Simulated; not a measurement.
Computed results, one entry a study.

```json
{"subject": "AlCo3C (Pm-3m): phonons and vibrational spectra", "lattice_ang": [[3.6782, -0.0, -0.0], [-0.0, 3.6782, -0.0], [-0.0, -0.0, 3.6782]], "atoms": [["Al", 1.0, 0.0, 1.0], ["Co", 0.0, 0.5, 0.5], ["Co", 0.5, 1.0, 0.5], ["Co", 0.5, 0.5, 0.0], ["C", 0.5, 0.5, 0.5]], "method": "DFT PBEsol, scalar-relativistic, plane waves, PAW; PAW set soft_1", "program": "unnamed code", "settings_of_one_run": "cutoff 420 eV, 12×12×12 k-mesh, 4×4×4 q-mesh, Methfessel-Paxton occupations, smearing width 0.2 eV, PAW set soft 1", "cost": "2 runs, 38 min in all on 4 threads of Arm Neoverse V2, shared host (the runs of this entry)", "notes": "This run has no spin polarisation, although Co can carry a moment. With no gap, or one that is small against the smearing, the frequencies hang on the k mesh and the smearing, most of all near Kohn anomalies. The phonon runs are without spin polarisation, although Co often carries a moment. The PAW files were made for PBE and serve the other functionals too. These are harmonic frequencies at zero temperature: anharmonic shifts, linewidths and thermal expansion are left out.", "results": {"space_group_within_0p01_a": "Pm-3m", "volume_per_atom": "9.95 Å³", "electronic_character": "no gap on this mesh", "highest_optical_mode_at_the_zone_centre_no_lo_to_term": "664 cm⁻¹", "lowest_optical_zone_centre_mode": "189 cm⁻¹", "lowest_mode_on_the_q_mesh_acoustic_modes_at_gamma_apart": "64.7 cm⁻¹", "highest_frequency_on_the_path_or_at_a_solved_wavevector": "804 cm⁻¹", "zero_point_energy_per_atom": "59.5 meV", "heat_capacity_at_300_k": "20.0 J/(mol atoms K)", "vibrational_entropy_at_300_k": "22.4 J/(mol atoms K)", "debye_temperature_second_moment": "722 K", "imaginary_modes_on_the_4x4x4_q_mesh": "none"}}
```

[Logs are printed without paths, hosts, clocks, repeated set-up lines and the standing remarks that a program may print on its own settings, such as how far it seeks lower states.]

[Hosts, paths, dates, database ids (printed as entryN), source tags and the programs' standing remarks are cut or masked in the printed files.]
